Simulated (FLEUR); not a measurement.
# HoN: parallel and opposed starts, part 2 of 3

A self-consistent run ends on one state, which hangs on the start. Several orders of HoN are started in FLEUR and their energies compared.

FLEUR MaX-R8.1; PBE with U = 6.7 eV, J = 0.7 eV on Ho f; all-electron FLAPW, Dirac cores, scalar-relativistic bands.

So far, largest spin moment in the muffin-tin sphere (μB): step 2 (start 1: ferro +) 4.01.

## Step 3: Run 2 (antiferro q=(0,1/2,1/2) +-)

Reversing part of the moments tests the sign of the couplings between them.

The cell is doubled to 4 atoms to hold this order. The mesh is halved along the doubled vector, so that both cells sample the same points. The k list default-1 (kpts.xml, not shown) is a Γ-centred 8×4×8 mesh.

Input file inp.xml:

```
<?xml version="1.0" encoding="UTF-8" standalone="no"?>
<fleurInput fleurInputVersion="0.39">
   <comment>
      HoN
   </comment>
   <calculationSetup>
      <cutoffs Kmax="3.7" Gmax="11.1" GmaxXC="11.1" numbands="0"/>
      <scfLoop itmax="130" minDistance="0.0001" maxIterBroyd="15" imix="Anderson" alpha="0.05" precondParam="0.0" spinf="2.0" sdNocoIR="T"/>
      <coreElectrons ctail="T" frcor="F" kcrel="0" coretail_lmax="0"/>
      <xcFunctional name="pbe" relativisticCorrections="F"/>
      <magnetism jspins="2"/>
      <soc l_soc="F" theta="0.0" phi="0.0" spav="F"/>
      <expertModes spex="0" secvar="F"/>
      <geometryOptimization l_f="F" forcealpha="1.0" forcemix="BFGS" epsdisp="0.00001" epsforce="0.00001"/>
      <ldaU l_linMix="F" mixParam="0.05" spinf="1.0"/>
   </calculationSetup>
   <cell>
      <bzIntegration valenceElectrons="52.0" mode="hist" fermiSmearingEnergy="0.00110248">
         <kPointListSelection listName="default-1"/>
         <xi:include xmlns:xi="http://www.w3.org/2001/XInclude" href="kpts.xml"> </xi:include>
      </bzIntegration>
      <xi:include xmlns:xi="http://www.w3.org/2001/XInclude" href="sym.xml"> </xi:include>
      <bulkLattice scale="1.0">
         <bravaisMatrix>
            <row-1>    0.0000000000000000     4.6014831134009997     4.6014831134009997</row-1>
            <row-2>    9.2029662268019994     0.0000000000000000     9.2029662268019994</row-2>
            <row-3>    9.2029662268019994     4.6014831134009997     4.6014831134009997</row-3>
         </bravaisMatrix>
      </bulkLattice>
   </cell>
   <atomSpecies>
      <species name="Holmium (H4.000" element="Ho" atomicNumber="67">
         <mtSphere radius="2.8" gridPoints="925" logIncrement="0.014"/>
         <atomicCutoffs lmax="10" lnonsphr="8"/>
         <electronConfig flipSpins="F">
            <coreConfig>(1s1/2) (2s1/2) (2p1/2) (2p3/2) (3s1/2) (3p1/2) (3p3/2) (4s1/2) (3d3/2) (3d5/2) (4p1/2) (4p3/2) (4d3/2) (4d5/2)</coreConfig>
            <valenceConfig>(5s1/2) (5p1/2) (5p3/2) (6s1/2) (4f5/2) (4f7/2)</valenceConfig>
            <stateOccupation state="(4f5/2)" spinUp="3.0" spinDown="1.7142857142857"/>
            <stateOccupation state="(4f7/2)" spinUp="4.0" spinDown="2.2857142857143"/>
         </electronConfig>
         <energyParameters s="6" p="6" d="5" f="4"/>
         <ldaU l="3" U="6.7" J="0.7" l_amf="F"/>
         <lo type="SCLO" l="0" n="5" eDeriv="0"/>
         <lo type="SCLO" l="1" n="5" eDeriv="0"/>
      </species>
      <species name="Holmium (H-4.000" element="Ho" atomicNumber="67">
         <mtSphere radius="2.8" gridPoints="925" logIncrement="0.014"/>
         <atomicCutoffs lmax="10" lnonsphr="8"/>
         <electronConfig flipSpins="F">
            <coreConfig>(1s1/2) (2s1/2) (2p1/2) (2p3/2) (3s1/2) (3p1/2) (3p3/2) (4s1/2) (3d3/2) (3d5/2) (4p1/2) (4p3/2) (4d3/2) (4d5/2)</coreConfig>
            <valenceConfig>(5s1/2) (5p1/2) (5p3/2) (6s1/2) (4f5/2) (4f7/2)</valenceConfig>
            <stateOccupation state="(4f5/2)" spinUp="1.7142857142857" spinDown="3.0"/>
            <stateOccupation state="(4f7/2)" spinUp="2.2857142857143" spinDown="4.0"/>
         </electronConfig>
         <energyParameters s="6" p="6" d="5" f="4"/>
         <ldaU l="3" U="6.7" J="0.7" l_amf="F"/>
         <lo type="SCLO" l="0" n="5" eDeriv="0"/>
         <lo type="SCLO" l="1" n="5" eDeriv="0"/>
      </species>
      <species name="Nitrogen (N)" element="N" atomicNumber="7">
         <mtSphere radius="1.62" gridPoints="537" logIncrement="0.02"/>
         <atomicCutoffs lmax="6" lnonsphr="4"/>
         <electronConfig flipSpins="F">
            <coreConfig>(1s1/2)</coreConfig>
            <valenceConfig>(2s1/2) (2p1/2) (2p3/2)</valenceConfig>
            <stateOccupation state="(2p1/2)" spinUp="0.500000" spinDown="0.500000"/>
            <stateOccupation state="(2p3/2)" spinUp="1.000000" spinDown="1.000000"/>
         </electronConfig>
         <energyParameters s="2" p="2" d="3" f="4"/>
      </species>
   </atomSpecies>
   <atomGroups>
      <atomGroup species="Holmium (H4.000">
         <relPos label="                   1">.0000000000 .0000000000 .0000000000</relPos>
         <force calculate="T" relaxXYZ="TTT"/>
      </atomGroup>
      <atomGroup species="Holmium (H-4.000">
         <relPos label="                   2">.0000000000 1.000/2.000 .0000000000</relPos>
         <force calculate="T" relaxXYZ="TTT"/>
      </atomGroup>
      <atomGroup species="Nitrogen (N)">
         <relPos label="                   3">1.000/2.000 .0000000000 1.000/2.000</relPos>
         <force calculate="T" relaxXYZ="TTT"/>
      </atomGroup>
      <atomGroup species="Nitrogen (N)">
         <relPos label="                   4">1.000/2.000 1.000/2.000 1.000/2.000</relPos>
         <force calculate="T" relaxXYZ="TTT"/>
      </atomGroup>
   </atomGroups>
   <output dos="F" band="F" slice="F">
      <bandDOS minEnergy="-.5*Htr" maxEnergy="0.5*Htr" sigma="0.015" storeEVData="T"/>
      <plotting iplot="0" polar="F">
         <plot TwoD="T" vec1="  1.0  0.0  0.0" vec2="  0.0  1.0  0.0" vec3="  0.0  0.0  1.0" zero="  0.0  0.0  0.0" file="plot"/>
      </plotting>
      <moessbauerParams electricFieldGradient="F" isomerShift="F" coreHyperfine="F" valenceHyperfine="F"/>
   </output>
</fleurInput>
```

Input file crystal.txt:

```
HoN
&input film=F cartesian=F /
0.00000000000  2.43500000000  2.43500000000
4.87000000000  0.00000000000  4.87000000000
4.87000000000  2.43500000000  2.43500000000
1.8897261246
1.0 1.0 1.0

4
67 0.00000000000  0.00000000000  0.00000000000 : 4.000
67 0.00000000000  0.50000000000  0.00000000000 : -4.000
7 0.50000000000  0.00000000000  0.50000000000
7 0.50000000000  0.50000000000  0.50000000000

&kpt div1=8 div2=4 div3=8 gamma=T /
```

Launch:

```sh
> OMP_NUM_THREADS=1 inpgen -f crystal.txt > inpgen.log  # inp.xml is then edited as shown
> OMP_NUM_THREADS=1 mpirun -n 4 fleur_MPI > fleur.log
```

Output:

```text
[banner, memory and clock lines left out]
Welcome to FLEUR        (www.flapw.de)
      MaX-Release 8.1          (www.max-centre.eu)

 ========== k-point set info ==========
 Selected k-point list: default-1
 k-point list type: mesh
 0 x 0 x 0
 Number of k points: 80

 ------------Calculation Setup---------------------------
 Number of PE/node        :            4
 Number of OMP-threads    :            1
 k-points in parallel     :            4
 pe's per k-point         :            1
 No of k-point loops      :           20
 Eigenvalue solver        :       lapack
 Number of basis functions:          376
 Approximate size of matrices (H+S) per k-point:         0.002 GB
 Iteration:     1   Distance:      73.45195594 me/bohr^3
 Iteration:     2   Distance:      62.59976846 me/bohr^3
 Iteration:     3   Distance:      57.83028882 me/bohr^3
 Iteration:     4   Distance:      40.94502074 me/bohr^3
 Iteration:     5   Distance:      31.12546074 me/bohr^3
 Iteration:     6   Distance:       5.25436178 me/bohr^3
 Iteration:     7   Distance:       4.57560681 me/bohr^3
 Iteration:     8   Distance:       1.78169099 me/bohr^3
 Iteration:     9   Distance:       1.63861121 me/bohr^3
 Iteration:    10   Distance:       0.50109226 me/bohr^3
 Iteration:    11   Distance:       0.50925050 me/bohr^3
 Iteration:    12   Distance:       0.03882902 me/bohr^3
 Iteration:    13   Distance:       0.02012435 me/bohr^3
 Iteration:    14   Distance:       0.00423363 me/bohr^3
 Iteration:    15   Distance:       0.00296143 me/bohr^3
 Iteration:    16   Distance:       0.00240113 me/bohr^3
 Iteration:    17   Distance:       0.00176632 me/bohr^3
 Iteration:    18   Distance:       0.00045750 me/bohr^3
 Iteration:    19   Distance:       0.00022154 me/bohr^3
 Iteration:    20   Distance:       0.00015193 me/bohr^3
 Iteration:    21   Distance:       0.00013476 me/bohr^3
 Iteration:    22   Distance:       0.00004274 me/bohr^3

 ********************************************************************
 Run finished successfully
 Stop message:
   all done
 ********************************************************************

--- out.xml (last complete iteration) ---
<iteration numberForCurrentRun="   22" overallNumber="   22">
         [... left out ...]
         <bandgap value="0.2632608568" units="eV"/>
         <sumValenceSingleParticleEnergies value="-5.3855782399" units="Htr"/>
         <FermiEnergy value="0.3515290408" units="Htr"/>
         <valenceDensity>
            <mtCharges spin="1">
               <mtCharge atomType="1" total="11.7158121" s="1.1109315" p="3.0853146" d="0.4819177" f="7.0203438"/>
               <mtCharge atomType="2" total="7.7128537" s="1.1062319" p="3.0737346" d="0.4472422" f="3.0683376"/>
               <mtCharge atomType="3" total="1.9821379" s="0.6680874" p="1.3107793" d="0.0027403" f="0.0004376"/>
               <mtCharge atomType="4" total="1.9723384" s="0.6668630" p="1.3020653" d="0.0028569" f="0.0004538"/>
            </mtCharges>
            <mtCharges spin="2">
               <mtCharge atomType="1" total="7.7128534" s="1.1062317" p="3.0737346" d="0.4472419" f="3.0683377"/>
               <mtCharge atomType="2" total="11.7158130" s="1.1109318" p="3.0853146" d="0.4819184" f="7.0203437"/>
               <mtCharge atomType="3" total="1.9723392" s="0.6668632" p="1.3020659" d="0.0028569" f="0.0004538"/>
               <mtCharge atomType="4" total="1.9821361" s="0.6680872" p="1.3107777" d="0.0027403" f="0.0004376"/>
            </mtCharges>
            <spinDependentCharge spin="1" total="26.0000000" interstitial="2.6168579" mtSpheres="23.3831421"/>
            <spinDependentCharge spin="2" total="26.0000000" interstitial="2.6168584" mtSpheres="23.3831416"/>
            <totalCharge value="52.0000000000"/>
         </valenceDensity>
         [... left out ...]
         <magneticMomentsInMTSpheres units="muBohr">
            <globalMagMoment atomType="1" vec="0.00000   0.00000   4.00296"/>
            <localMagMoment atomType="1" vec="0.00000   0.00000   4.00296"/>
            <globalMagMoment atomType="2" vec="0.00000   0.00000  -4.00296"/>
            <localMagMoment atomType="2" vec="0.00000   0.00000  -4.00296"/>
            <globalMagMoment atomType="3" vec="0.00000   0.00000   0.00980"/>
            <localMagMoment atomType="3" vec="0.00000   0.00000   0.00980"/>
            <globalMagMoment atomType="4" vec="0.00000   0.00000  -0.00980"/>
            <localMagMoment atomType="4" vec="0.00000   0.00000  -0.00980"/>
         </magneticMomentsInMTSpheres>
         [... left out ...]
         <totalEnergy value="   -25366.9079563380" units="Htr">
            <sumOfEigenvalues value="   -15546.7554906726">
               <coreElectrons value="-15541.3699124327"/>
               <valenceElectrons value="-5.3855782399"/>
            </sumOfEigenvalues>
            <densityCoulombPotentialIntegral value="-42719.3826458399"/>
            <densityEffectivePotentialIntegral value="-43448.0617470465"/>
            <chargeDenXCDenIntegral value="-557.5446061875"/>
            <FockExchangeEnergyValence value="0.0000000000"/>
            <FockExchangeEnergyCore value="0.0000000000"/>
         [... left out ...]
            <dftUCorrection value="-2.2745832115"/>
            <tkbTimesEntropy value="0.0000031952"/>
            <freeEnergy value="-25366.9079595332"/>
            <extrapolationTo0K value="-25366.9079579356"/>
         </totalEnergy>
         [... left out ...]
         <ldaUDensityMatrixConvergence>
            <distance spin="1" distance="0.000001"/>
            <distance spin="2" distance="0.000001"/>
         </ldaUDensityMatrixConvergence>
         <densityConvergence units="me/bohr^3">
            <chargeDensity spin="1" distance="0.0000246788"/>
            <chargeDensity spin="2" distance="0.0000237867"/>
            <overallChargeDensity distance="0.0000427431"/>
            <spinDensity distance="0.0000228633"/>
         </densityConvergence>
      </iteration>
```

Elapsed: 80 s, on 4 MPI ranks of Arm Neoverse V1, shared host; peak memory 0.44 GiB.

Spin moment in the muffin-tin sphere by atom:

```csv
atom,spin moment in the muffin-tin sphere (μB)
Ho1,4.00
Ho2,-4.00
N3,0.01
N4,-0.01
```

Read from the output:

| Item | Value |
| --- | --- |
| free energy | -690268.7304 eV |
| program's band gap on this mesh (in a metal only a level spacing) | 0.2633 eV |
| magnetization | 0 μB |
| final state | antiferromagnetic |

It lies 0.857 meV a seeded atom over the first start, and its largest moment is 4.00 μB against 4.01 μB.

## Step 4: Order 3, typed as antiferro q=(0,0,1/2) +-

Another pattern of signs weighs the neighbour shells otherwise.

This order needs a doubled cell of 4 atoms. The mesh is halved along the doubled vector, so that both cells sample the same points. The k list default-1 (kpts.xml, not shown) is a Γ-centred 8×8×4 mesh.

Edit inp.xml of step 3 so:

```diff
@@ -25,4 +25,4 @@
             <row-1>    0.0000000000000000     4.6014831134009997     4.6014831134009997</row-1>
-            <row-2>    9.2029662268019994     0.0000000000000000     9.2029662268019994</row-2>
-            <row-3>    9.2029662268019994     4.6014831134009997     4.6014831134009997</row-3>
+            <row-2>    4.6014831134009997     0.0000000000000000     4.6014831134009997</row-2>
+            <row-3>    9.2029662268019994     9.2029662268019994     0.0000000000000000</row-3>
          </bravaisMatrix>
@@ -77,3 +77,3 @@
       <atomGroup species="Holmium (H-4.000">
-         <relPos label="                   2">.0000000000 1.000/2.000 .0000000000</relPos>
+         <relPos label="                   2">.0000000000 .0000000000 1.000/2.000</relPos>
          <force calculate="T" relaxXYZ="TTT"/>
@@ -81,7 +81,4 @@
       <atomGroup species="Nitrogen (N)">
-         <relPos label="                   3">1.000/2.000 .0000000000 1.000/2.000</relPos>
-         <force calculate="T" relaxXYZ="TTT"/>
-      </atomGroup>
-      <atomGroup species="Nitrogen (N)">
-         <relPos label="                   4">1.000/2.000 1.000/2.000 1.000/2.000</relPos>
+         <relPos label="                   3">1.000/2.000 1.000/2.000 1.000/4.000</relPos>
+         <relPos label="                   4">1.000/2.000 1.000/2.000 -1.000/4.000</relPos>
          <force calculate="T" relaxXYZ="TTT"/>
```

Input file crystal.txt:

```
HoN
&input film=F cartesian=F /
0.00000000000  2.43500000000  2.43500000000
2.43500000000  0.00000000000  2.43500000000
4.87000000000  4.87000000000  0.00000000000
1.8897261246
1.0 1.0 1.0

4
67 0.00000000000  0.00000000000  0.00000000000 : 4.000
67 0.00000000000  0.00000000000  0.50000000000 : -4.000
7 0.50000000000  0.50000000000  0.25000000000
7 0.50000000000  0.50000000000  0.75000000000

&kpt div1=8 div2=8 div3=4 gamma=T /
```

Output:

```text
[banner, memory and clock lines left out]
Welcome to FLEUR        (www.flapw.de)
      MaX-Release 8.1          (www.max-centre.eu)

 ========== k-point set info ==========
 Selected k-point list: default-1
 k-point list type: mesh
 0 x 0 x 0
 Number of k points: 80

 [... set-up left out ...]
 Iteration:     1   Distance:      73.48151469 me/bohr^3
 Iteration:     2   Distance:      62.58576101 me/bohr^3
 Iteration:     3   Distance:      57.88315820 me/bohr^3
 Iteration:     4   Distance:      40.88219865 me/bohr^3
 Iteration:     5   Distance:      30.85641044 me/bohr^3
[...]
[... left out ...]
            <freeEnergy value="-25366.9080127686"/>
            <extrapolationTo0K value="-25366.9080113252"/>
         </totalEnergy>
         [... left out ...]
         <ldaUDensityMatrixConvergence>
            <distance spin="1" distance="0.000002"/>
            <distance spin="2" distance="0.000002"/>
         </ldaUDensityMatrixConvergence>
         <densityConvergence units="me/bohr^3">
            <chargeDensity spin="1" distance="0.0000248906"/>
            <chargeDensity spin="2" distance="0.0000287838"/>
            <overallChargeDensity distance="0.0000350018"/>
            <spinDensity distance="0.0000408776"/>
         </densityConvergence>
      </iteration>
```

Elapsed: 78 s, on 4 MPI ranks; peak memory 0.4 GiB; 5.2 min of CPU time.

Spin moment in the muffin-tin sphere by atom:

| atom | spin moment in the muffin-tin sphere (μB) |
| --- | --- |
| Ho1 | 4.01 |
| Ho2 | -4.01 |
| N3 | 0.00 |
| N4 | 0.00 |

Numbers from this step:

```yaml
free_energy: -690268.7318 eV
program_s_band_gap_on_this_mesh_in_a_metal_only_a_level_spacing: 0.2752 eV
magnetization: 0 μB
final_state: antiferromagnetic
```

It lies 0.133 meV a seeded atom over the first start, and its largest moment is 4.01 μB against 4.01 μB.

## Step 5: The states side by side

Free energies are divided by the number of seeded atoms, so that cells of unlike size compare. Wavevectors q in the names are fractions of the primitive cell's reciprocal vectors.

Orders:

```
                     start        final state  typed order kept  energy over the lowest (meV a seeded atom)  largest sphere moment (μB)  net moment (μB a primitive cell)  mesh matched  CPU time (s)
                   ferro +      ferromagnetic               yes                                           0                       4.008                                 4           yes         49.55
antiferro q=(0,1/2,1/2) +-  antiferromagnetic               yes                                      0.8573                       4.003                                 0           yes         320.5
  antiferro q=(0,0,1/2) +-  antiferromagnetic               yes                                       0.133                        4.01                                 0           yes         310.1
```

(Continued in part 3 of 3.)

[Logs and program files are shortened in this print: banners, set-up blocks, solver, clock and traceback lines can be left out without a mark of their own.]

[Logs are printed without paths, hosts, clocks, repeated set-up lines and the standing remarks that a program may print on its own settings, such as how far it seeks lower states.]

[Hosts, paths, dates, database ids (printed as entryN), source tags and the programs' standing remarks are cut or masked in the printed files.]

[Where a cell is said to come from a database of computed structures, the database is the Materials Project.]
